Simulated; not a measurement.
# CaO (Lime, Fm-3m): free strain along [010] against strain, fitted and tested on a withheld row

System: CaO (Lime, Fm-3m), 1 O and 1 Ca in the cell. From the study “CaO (Lime, Fm-3m) under uniaxial strain along [001]”.

Method: DFT LDA, scalar-relativistic, plane waves, PAW; PAW set soft_1. Settings shared by all rows: cutoff 420 eV, 8×8×8 k-mesh. The PAW files were made for PBE; the program adapts parts of them to the functional of the run, but their partial waves stay those of PBE, an approximation that was not tested in this session. Only the zone centre was solved, so an instability at another wavevector cannot show here.

Stress is positive in compression; energies are extrapolated to zero smearing, and E0 is that at rest; the edges not held and the atoms are relaxed in each cell.

The table, with one value held back:

```tsv
strain (%)	free strain along [010] (%)
-4	0.850
-3	0.623
-2	0.406
-1	0.198
0	0.000
1	-0.191
2	?
3	-0.548
4	-0.714
```

Choose a law, fit it, and give the withheld free strain along [010] (strain = 2 %).

**Law.** A free edge answers a strain in proportion at first, so a cubic holds the ratio and its change. In symbols, y = c0 + c1 x + c2 x² + c3 x³, both in %, with free strain along [010] in %.

**Fit.** Least squares on 8 rows gives c0 = -6.4043e-4, c1 = -0.19459, c2 = 0.0042764 and c3 = -5.7817e-5.

```tsv
strain (%)	computed	fit	computed − fit
-4	0.850	0.8498	0.0002
-3	0.623	0.6232	-0.0002
-2	0.406	0.4061	-0.0001
-1	0.198	0.1983	-0.0003
0	0.000	-0.0006	0.0006
1	-0.191	-0.1910	0.0000
3	-0.548	-0.5475	-0.0005
4	-0.714	-0.7143	0.0003
```

At zero strain the ratio is −c1 = 0.195, the Poisson ratio for this pair of directions.

**Prediction.** At strain = 2 % the law predicts -0.3732 %. The computed value is -0.373 %, within one unit of its last digit of the prediction. The row lies between fitted rows, so this is an interpolation. The miss is of the size of the rounding of the printed values.

Measured cost of this study's runs, whether or not they are used above (LDA, CaO, 2 atoms, k-mesh 8×8×8, cutoff 420 eV), all on 4 threads of Intel Xeon at 2.50GHz (Skylake/Cascade Lake), shared host:

| run | runs | wall time |
| --- | --- | --- |
| cell relaxation | 10 | 3.1 to 13 s each |
| DFPT phonons | 9 | 21 to 57 s each |

[Logs are printed without paths, hosts, clocks, repeated set-up lines and the standing remarks that a program may print on its own settings, such as how far it seeks lower states.]

[Hosts, paths, dates, database ids (printed as entryN), source tags and the programs' standing remarks are cut or masked in the printed files.]
